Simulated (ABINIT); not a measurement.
## Excitons of Cs2SnBr6 (Fm-3m): kernels and approximations

Aim: the absorption spectrum of Cs2SnBr6 (Fm-3m) with electron-hole interaction, and what each part of the kernel does.

Program: ABINIT 10.8.3. Level of theory: LDA and many-body steps on it, plane waves. Results are calculated unless marked as measured.

## (1) Starting point

Symmetry: Fm-3m, No. 225, cubic system. Conventional cell: a = 10.986 Å, b = 10.986 Å, c = 10.986 Å, α = 90.00°, β = 90.00°, γ = 90.00°. Cs has 12 Br at 3.89 Å nearest. Nearest to Sn lie 6 Br at 2.63 Å. Br has 1 Sn at 2.63 Å and 4 Cs at 3.89 Å nearest. Farther neighbours and most contacts between anions are not listed.

The cell and positions are those that the Materials Project relaxed with its own functionals (PBE, PBE+U or r2SCAN), kept fixed. Spin-orbit coupling is left out unless a step names it.

## (2) Empty states on the mesh, 2×2×2 mesh, 255 bands

This step: ABINIT 10.8.3; DFT, LDA, plane waves, norm-conserving pseudopotentials.

The sums over transitions need many empty states on a uniform mesh; this step solves for them.

Input file run.abi:

```
acell 3*1.0 Angstrom
rprim 
  -0.000000000000 5.493141607300 5.493141607300
  5.493141607300 0.000000000000 5.493141607300
  5.493141607300 5.493141607300 0.000000000000
ntypat 3
znucl 55 50 35
natom 9
typat 1 1 2 3 3 3 3 3 3
xred 
  0.750000000000 0.750000000000 0.750000000000
  0.250000000000 0.250000000000 0.250000000000
  0.000000000000 0.000000000000 0.000000000000
  0.239351610000 0.239351610000 0.760648390000
  0.760648390000 0.760648390000 0.239351610000
  0.760648390000 0.239351610000 0.239351610000
  0.239351610000 0.760648390000 0.239351610000
  0.239351610000 0.760648390000 0.760648390000
  0.760648390000 0.239351610000 0.760648390000
pp_dirpath "pseudos"
pseudos "Cs.upf, Sn.upf, Br.upf"
ecut 38
ngkpt 2 2 2
nshiftk 1
shiftk 0 0 0
kptopt 1
chksymbreak 0
iscf -2
irdden 1
istwfk *1
nband 255
nbdbuf 22
tolwfr 1e-09
nstep 60
prtvol 0
indata_prefix "in"
outdata_prefix "out"
tmpdata_prefix "tmp"
```

Started as:

```bash
$ OMP_NUM_THREADS=1 mpirun -n 3 abinit run.abi > log
```

Numbers of over 12 decimals in the logs are rounded to 6 here.

Log:

```text
.Version 10.8.3 of ABINIT. v10.8.2 released Aug 2026.

 Symmetries : space group Fm -3 m (#225); Bravais cF (face-center cubic)
[... echo of the input left out ...]
== DATASET  1 ==================================================================
-   mpi_nproc: 3, omp_nthreads: 1 (-1 if OMP is not activated)

--- !DatasetInfo
iteration_state: {dtset: 1, }
dimensions: {natom: 9, nkpt: 3, mband: 255, nsppol: 1, nspinor: 1, nspden: 1, mpw: 25101, }
cutoff_energies: {ecut:  38.0, pawecutdg:  -1.0, }
[...]
1.23549    1.23604    1.23604    1.23604    1.23986    1.23986    1.24038    1.24038
   1.24038    1.24329    1.24329    1.24329    1.24833    1.24833    1.24833    1.25181
   1.25181    1.26499    1.26499    1.26499    1.26867    1.26867    1.26867
 prteigrs : prtvol=0 or 1, do not print more k-points.

== END DATASET(S) ==============================================================
================================================================================

 -outvars: echo values of variables after computation  --------
            nband         255
             nkpt           3
          spgroup         225
 [... the other variables as echoed above ...]

 Calculation completed.
```

It took 9.2 min on 3 MPI ranks of Arm Neoverse V1, shared host; peak memory 0.81 GiB; 28 min of CPU time.

Numbers from this step:

- gap: 1.216 eV
- k of the valence top: 0, 0, 0
- k of the conduction bottom: 0, 0, 0
- least direct gap: 1.216 eV
- k points computed: 3
- lowest point of the top converged band, above the valence top: 32.44 eV

On this mesh the gap is 1.216 eV.

The density comes from a self-consistent run that is not shown.

## (3) Screening, 2×2×2 mesh, 233 bands, screening to 98 eV

The RPA dielectric matrix is built and inverted for each q.

This step: RPA screening on LDA, plane waves, norm-conserving pseudopotentials.

Edit run.abi of step 2 so:

```diff
@@ -27,10 +27,11 @@
 chksymbreak 0
-iscf -2
-irdden 1
 istwfk *1
-nband 255
-nbdbuf 22
-tolwfr 1e-09
-nstep 60
-prtvol 0
+occopt 1
+irdwfk 1
+optdriver 3
+nband 233
+ecuteps 3.6
+inclvkb 2
+awtr 1
+symchi 1
 indata_prefix "in"
```

Started as:

```bash
$ OMP_NUM_THREADS=1 mpirun -n 4 abinit run.abi > log
```

Log:

```text
.Version 10.8.3 of ABINIT. v10.8.2 released Aug 2026.

 Symmetries : space group Fm -3 m (#225); Bravais cF (face-center cubic)
[... echo of the input left out ...]
== DATASET  1 ==================================================================
-   mpi_nproc: 4, omp_nthreads: 1 (-1 if OMP is not activated)

--- !DatasetInfo
iteration_state: {dtset: 1, }
dimensions: {natom: 9, nkpt: 3, mband: 233, nsppol: 1, nspinor: 1, nspden: 1, mpw: 25101, }
cutoff_energies: {ecut:  38.0, pawecutdg:  -1.0, }
[...]
--------------------------------------------------------------------------------
[... chi0 elements left out ...]
 For q-point:  0.000010 0.000020 0.000030
  dielectric constant =   3.9130
  dielectric constant without local fields =   4.8555

  Average fulfillment of the sum rule on Im[epsilon] for q-point    1 :     38.71  [%]
[... wings left out ...]
  q-point number  2        q = ( 0.500000, 0.000000, 0.000000) [r.l.u.]
--------------------------------------------------------------------------------
[... chi0 elements left out ...]
  Average fulfillment of the sum rule on Im[epsilon] for q-point    2 :     42.18  [%]

 [... 1 further q-points ...]
```

The job ended after 7.1 min (4 MPI ranks; peak memory 6.2 GiB).

This step gave:

```yaml
eps_infinity_with_local_fields_on_this_mesh_along_the_program_s_q_direction: 3.913
the_same_without_local_fields: 4.856
plasma_frequency: 24.30 eV
plane_waves_in_the_screening_matrix: 725
```

Local fields lower ε∞ by 19 %. On a Γ-centred mesh this coarse the value itself is usually too large, while a short band sum pulls it down.

## (4) Self-energy, 2×2×2 mesh, 233 bands, screening to 98 eV

The self-energy is evaluated for the states that the input lists, and the levels follow from it, in one-shot runs by the linearised quasiparticle equation.

This step: G0W0 on LDA, plane waves, norm-conserving pseudopotentials.

Edit run.abi of step 3 so:

```diff
@@ -30,8 +30,15 @@
 irdwfk 1
-optdriver 3
+optdriver 4
 nband 233
+gwcalctyp 0
+ecutsigx 38
+symsigma 1
+nkptgw 1
+kptgw 
+  0.0000000000 0.0000000000 0.0000000000
+bdgw 
+  69 73
 ecuteps 3.6
-inclvkb 2
-awtr 1
-symchi 1
+irdscr 1
+ppmodel 1
 indata_prefix "in"
```

Log:

```text
.Version 10.8.3 of ABINIT. v10.8.2 released Aug 2026.

 Symmetries : space group Fm -3 m (#225); Bravais cF (face-center cubic)
[... echo of the input left out ...]
== DATASET  1 ==================================================================
-   mpi_nproc: 4, omp_nthreads: 1 (-1 if OMP is not activated)

--- !DatasetInfo
iteration_state: {dtset: 1, }
dimensions: {natom: 9, nkpt: 3, mband: 233, nsppol: 1, nspinor: 1, nspden: 1, mpw: 25101, }
cutoff_energies: {ecut:  38.0, pawecutdg:  -1.0, }
[...]
71   0.544 -15.192 -19.819   2.929   0.809  -0.236 -16.566  -1.374  -0.830
       72   1.760 -13.615 -10.647  -1.543   0.827  -0.210 -12.437   1.177   2.937
       73   5.231  -8.087  -3.844  -2.890   0.857  -0.166  -6.926   1.160   6.391

== END DATASET(S) ==============================================================
================================================================================

 -outvars: echo values of variables after computation  --------
           etotal      0.0000000000E+00
            nband         233
             nkpt           3
          spgroup         225
 [... the other variables as echoed above ...]

 Calculation completed.
```

Elapsed: 33 s, on 4 MPI ranks; peak memory 4.3 GiB; 2.2 min of CPU time.

Numbers from this step:

```yaml
g0w0_gap_on_the_points_computed: 3.767 eV
starting_gap_on_the_mesh: 1.216 eV
k_of_the_valence_top: 0, 0, 0
k_of_the_conduction_bottom: 0, 0, 0
least_direct_g0w0_gap_on_the_computed_points: 3.767 eV
```

The gap on the mesh goes from 1.22 eV to 3.77 eV, a correction of +2.55 eV.

The gap opens by 2.551 eV; the next steps shift the empty bands rigidly by 2.551 eV.

## (5) Excitons

Optical absorption needs the electron-hole interaction, solved here in a basis of vertical transitions on the mesh.

This step: Bethe-Salpeter equation on LDA with a scissors shift, plane waves, norm-conserving pseudopotentials.

Edit run.abi of step 4 so:

```diff
@@ -30,15 +30,17 @@
 irdwfk 1
-optdriver 4
-nband 233
-gwcalctyp 0
-ecutsigx 38
-symsigma 1
-nkptgw 1
-kptgw 
-  0.0000000000 0.0000000000 0.0000000000
-bdgw 
-  69 73
+optdriver 99
+bs_calctype 1
+mbpt_sciss 2.551 eV
+bs_loband 55
+nband 79
+bs_exchange_term 1
+bs_coulomb_term 11
+bs_coupling 0
+bs_algorithm 1
+bs_freq_mesh 0 10 0.1 eV
+zcut 0.15 eV
 ecuteps 3.6
+ecutwfn 19
+inclvkb 2
 irdscr 1
-ppmodel 1
 indata_prefix "in"
```

Log:

```text
.Version 10.8.3 of ABINIT. v10.8.2 released Aug 2026.

 Symmetries : space group Fm -3 m (#225); Bravais cF (face-center cubic)
[... echo of the input left out ...]
== DATASET  1 ==================================================================
-   mpi_nproc: 4, omp_nthreads: 1 (-1 if OMP is not activated)

--- !DatasetInfo
iteration_state: {dtset: 1, }
dimensions: {natom: 9, nkpt: 3, mband: 79, nsppol: 1, nspinor: 1, nspden: 1, mpw: 8904, }
cutoff_energies: {ecut:  19.0, pawecutdg:  -1.0, }
electrons: {nelect:   1.42000000E+02, charge:   0.00000000E+00, occopt:   1.00000000E+00, tsmear:   1.00000000E-02, }

 Exciton: Calculation of dielectric properties by solving the Bethe-Salpeter equation
 in frequency domain and reciprocal space on a transitions basis set.
 Based on a program developed by L. Reining, V. Olevano, F. Sottile,
 S. Albrecht, and G. Onida. Incorporated in ABINIT by M. Giantomassi.

.Using double precision arithmetic ; gwpc =  8

[... cell and pseudopotentials left out ...]
--------------------------------------------------------------------------------

 ==== K-mesh for the wavefunctions ====
 Number of points in the irreducible wedge :     3
[... list of points left out ...]
 Together with 48 symmetry operations and time-reversal symmetry
 yields     8 points in the full Brillouin Zone.

 ==== Q-mesh for the screening function ====
 Number of points in the irreducible wedge :     3
[... list of points left out ...]
 Together with 48 symmetry operations and time-reversal symmetry
 yields     8 points in the full Brillouin Zone.

 vcoul_init : cutoff-mode = AUXILIARY_FUNCTION
 q-points for optical limit:   1
     1)      0.000010    0.000020    0.000030
 setmesh: FFT mesh size selected  =    45x   45x   45
          total number of points  =        91125

 ==== Fundamental parameters for the solution of the Bethe-Salpeter equation: ====
 Algorithm: Direct diagonalization.
 Dimension of the v, W matrices,  npweps  = 725
 Cutoff for the wavefunctions,    npwwfn  = 8801
 Number of k-points in the IBZ,   nkibz   = 3
 Highest empty band included,     nband   = 79
 === Spin UP ===
 Number of resonant transitions          1088
 Lowest occupied state                   55
 Highest occupied state                  71
 Lowest unoccupied state                 72
 Highest unoccupied state                79
 Minimum frequency [eV]           Emin    =   0.00
 Maximum frequency [eV]           Emax    =  10.00
 Frequency step [eV]              dE      =   0.10
 Lorentzian broadening [eV]       eta     =   0.15
 RPA L0 with KS energies and KS wavefunctions
 Scissors operator energy [eV] =          2.55
 Local fields effects (v term) included
 Excitonic effects (W term) included
 Full W_GG' included
 W is read from an external SCR file
 Resonant-only calculation (Hermitian case)

 Calculating epsilon_Macro(q-->0,w), along the following directions:
 q = (  1.907696  0.000000  0.000000) [r.l.u.]
 q = (  0.000000  1.907696  0.000000) [r.l.u.]
 q = (  0.000000  0.000000  1.907696) [r.l.u.]
 q = ( -0.000000  1.652113  1.652113) [r.l.u.]
 q = (  1.652113  0.000000  1.652113) [r.l.u.]
 q = (  1.652113  1.652113  0.000000) [r.l.u.]
 Number of electrons calculated from density =  141.1083; Expected =  142.0000
 average of density, n =  0.063076
 r_s =    1.5584
 omega_plasma =   24.2263 [eV]

. Writing resonant excitonic Hamiltonian on file out_BSR; file size=   0.01 [Gb].
 Direct diagonalization of the resonant excitonic Hamiltonian, Matrix size= 1088
. Using LAPACK sequential version.
 Excitonic eigenvalues in eV up to n=   32
   3.01370   3.01911   3.02245   3.47660   3.47879   3.48343   3.71377   3.71558
   3.71830   3.86139   3.86816   3.87052   3.87630   3.91977   4.25035   4.25745
   4.27562   4.28558   4.28573   4.30252   4.31301   4.31837   4.32627   4.32646
   4.33181   4.33597   4.33614   4.36500   4.36853   4.37676   4.39684   4.39873

 First excitonic eigenvalue=    3.01 [eV]
 Last  excitonic eigenvalue=   13.48 [eV]

 GW  direct gap       3.77  0.00 [eV]
 EXC direct gap       3.01  0.00 [eV]
 EXC binding energy   0.75  0.00 [eV]

 Excitonic eigenvalues up to the GW energy gap [eV]
  1 (  3.01  0.00)
  2 (  3.02  0.00)
  3 (  3.02  0.00)
  4 (  3.48  0.00)
  5 (  3.48  0.00)
  6 (  3.48  0.00)
  7 (  3.71  0.00)
  8 (  3.72  0.00)
  9 (  3.72  0.00)

 Macroscopic dielectric function:
 omega [eV] <KS_RPA_nlf>  <GW_RPA_nlf>  <BSE>
   0.0000   3.6036   0.0000   2.5694   0.0000   2.7261   0.0000
   0.1000   3.6068   0.0100   2.5698   0.0011   2.7266   0.0017
   0.2000   3.6166   0.0203   2.5709   0.0022   2.7283   0.0033
   0.3000   3.6333   0.0314   2.5727   0.0033   2.7311   0.0050
   0.4000   3.6574   0.0436   2.5752   0.0044   2.7350   0.0068
   0.5000   3.6900   0.0578   2.5785   0.0055   2.7400   0.0085
   0.6000   3.7322   0.0746   2.5826   0.0067   2.7463   0.0104
   0.7000   3.7861   0.0954   2.5874   0.0079   2.7538   0.0123
   0.8000   3.8545   0.1223   2.5930   0.0091   2.7626   0.0143
   0.9000   3.9413   0.1586   2.5995   0.0103   2.7728   0.0164

 Writing KS-RPA macroscopic dielectric function without local fields to file: out_RPA_NLF_MDF
 Writing GW-RPA macroscopic dielectric function without local fields to file: out_GW_NLF_MDF
 Writing EXC Macroscopic dielectric function to file: out_EXC_MDF

== END DATASET(S) ==============================================================
================================================================================

 -outvars: echo values of variables after computation  --------
           etotal      0.0000000000E+00
            nband          79
             nkpt           3
          spgroup         225
 [... the other variables as echoed above ...]

 Calculation completed.
```

Wall time 4.1 min (4 MPI ranks); peak memory 1.6 GiB; 17 min of CPU time.

This step gave:

```
direct gap of the transition levels                            : 3.767 eV
transitions in the window                                      : 1088
first strong exciton (over a fiftieth of the strongest listed) : 3.477 eV
lowest state                                                   : 3.014 eV
binding of the lowest state below the direct gap               : 0.7533 eV
Coulomb term of one mesh cell                                  : 0.7550 eV
```

The binding is 1.00 times the screened Coulomb term of one mesh cell (0.76 eV), so it is not shown settled.

The lowest state lies at 3.014 eV, 0.753 eV under the direct gap.

Lines within 3 meV are set at the lowest of them, and the highest group, which the list may cut short, is left out. Exciton lines, with heights relative to the strongest:

```
position (eV)  lines merged  oscillator strength, relative
        3.014             1                            0.4
        3.019             1                            0.1
        3.022             1                            0.3
        3.477             2                            100
        3.483             1                             49
        3.714             3                            0.0
        3.861             1                            0.4
        3.868             2                            0.6
        3.876             1                            0.0
        3.920             1                            0.0
        4.250             1                            3.1
```

Mean over the three Cartesian directions of q; broadening 0.15 eV; transition window only. Limits: finite bands, cutoff and mesh; no spin-orbit coupling; coarse k mesh; exciton not shown settled in the k mesh. Table of ε₂ by photon energy; read off at these points:

```
photon energy (eV)      BSE  no electron-hole interaction  Kohn-Sham, no shift
              0.00        0                             0                    0
              0.30  0.00503                        0.0033               0.0314
              0.50  0.00853                        0.0055               0.0578
              0.80   0.0143                        0.0091                0.122
              1.10   0.0211                         0.013                0.288
              1.40   0.0297                        0.0176                 1.10
              1.60   0.0370                        0.0211                 3.45
              1.90   0.0521                        0.0275                0.961
              2.20   0.0766                        0.0359                0.591
              2.40    0.103                        0.0433                 1.21
              2.70    0.184                        0.0589                 1.09
              3.00    0.438                        0.0849                0.939
              3.20     1.01                         0.114                0.527
              3.50     4.28                         0.206                0.319
              3.80    0.886                          0.53                0.364
              4.10    0.477                          2.81                0.763
              4.30    0.580                          2.26                 1.66
              4.60    0.306                         0.619                 1.72
              4.90    0.528                         0.950                 6.94
              5.10    0.866                          1.97                 5.32
              5.40    0.654                         0.899                 3.47
              5.70    0.462                         0.589                 4.51
              5.90    0.564                         0.404                 3.54
              6.20     1.50                         0.325                 3.29
              6.50     3.33                         0.485                 7.07
              6.80     5.45                          1.47                 3.60
              7.00     3.72                          1.44                 3.15
              7.30     2.75                          3.38                 3.64
              7.50     5.42                          7.15                 3.97
              7.60     4.88                          6.02                 3.37
              7.80     3.58                          3.84                 3.46
              8.10     3.72                          3.26                 1.31
              8.30     4.37                          4.73                0.962
              8.40     4.21                          4.17                0.841
              8.60     3.67                          2.83                0.445
              8.90     2.42                          5.16                0.322
              9.20     2.22                          4.01                0.398
              9.50     3.66                          3.51                0.196
              9.60     4.09                          2.94                0.184
              9.70     3.62                          2.90                0.207
             10.00     2.07                          4.14                0.142
```

(Part 1 of 3 ends here.)

[Paths, hosts, dates, memory and timing lines, banners, echoed tables and standing remarks are left out of the program output.]

[Logs are printed without paths, hosts, clocks, repeated set-up lines and the standing remarks that a program may print on its own settings, such as how far it seeks lower states.]

[Runs of the session that timed out or met a known fault of the program may be left out.]

[Hosts, paths, dates, database ids (printed as entryN), source tags and the programs' standing remarks are cut or masked in the printed files.]

[G0W0 gaps are taken among the corrected bands and points alone; a level outside them can change the order at an edge.]

[Where the unnamed code stands beside ABINIT at settings called matched, ABINIT's density can come from a denser mesh and the files from another edition; pairs whose starting gaps differed by over 0.03 eV were left out, so agreement reads better than it is.]
